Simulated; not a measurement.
Two G0W0 runs on GaS (layers cut from the bulk crystal).

The cell holds 12 atoms: 6 S and 6 Ga. Cell: a = 3.547 Å, b = 3.547 Å, c = 62.400 Å, α = 90.0°, β = 90.0°, γ = 120.0°. It derives from GaS. Regions: layer 1, 4 atoms (2 S and 2 Ga); layer 2, 4 atoms (2 S and 2 Ga); layer 3, 4 atoms (2 S and 2 Ga). Vacuum lies along c.

```xyz
12
Lattice="3.5467 0.0000 0.0000 -1.7733 3.0715 0.0000 0.0000 0.0000 62.4000" Properties=species:S:1:pos:R:3
S     2.2802    0.7312   21.4091
Ga   -1.2664    2.7789   22.5008
Ga   -1.2664    2.7789   24.9191
S     0.5069    1.7550   26.0064
S    -1.2664    2.7789   28.9052
Ga    0.5069    1.7550   29.9919
Ga    0.5069    1.7550   32.4081
S     2.2802    0.7312   33.4948
S     0.5069    1.7550   36.3936
Ga    2.2802    0.7312   37.4809
Ga    2.2802    0.7312   39.8992
S    -1.2664    2.7789   40.9909
```

The structure was relaxed with PBEsol-D3(BJ). The runs that relaxed it are not among those shown.

The first (start PBEsol, 6×6×1 mesh, 545 empty bands, screening to 50 eV, PAW set soft_1 files; 4 threads of Arm Neoverse V2, shared host) gave, on its mesh: starting gap 1.74 eV, G0W0 gap 2.53 eV, mean of 1 + 4πα/V (set by the cell height) 2.61, 14 min.

The second changes empty bands from 545 to 228 and screening cutoff (eV) from 50.0 to 28. What does it give?

It gave: starting gap 1.74 eV, G0W0 gap 2.43 eV, mean of 1 + 4πα/V (set by the cell height) 2.62, 4.6 min. The G0W0 gap moves by −0.10 eV, +0.00 eV from the start and −0.10 eV from the correction. Σc changes by +0.27 eV at the valence top and +0.17 eV at the conduction bottom, and Σx − Vxc between them by +0.00 eV.

Limits: not at the basis limit; coarse mesh for a sheet; no spin-orbit coupling.

[Paths, hosts, dates, memory and timing lines, banners, echoed tables and standing remarks are left out of the program output.]

[Logs are printed without paths, hosts, clocks, repeated set-up lines and the standing remarks that a program may print on its own settings, such as how far it seeks lower states.]

[Runs of the session that timed out or met a known fault of the program may be left out.]

[Cells called generated may have been cut or substituted from an entry of the Crystallography Open Database or the Materials Project.]

[Hosts, paths, dates, database ids (printed as entryN), source tags and the programs' standing remarks are cut or masked in the printed files.]
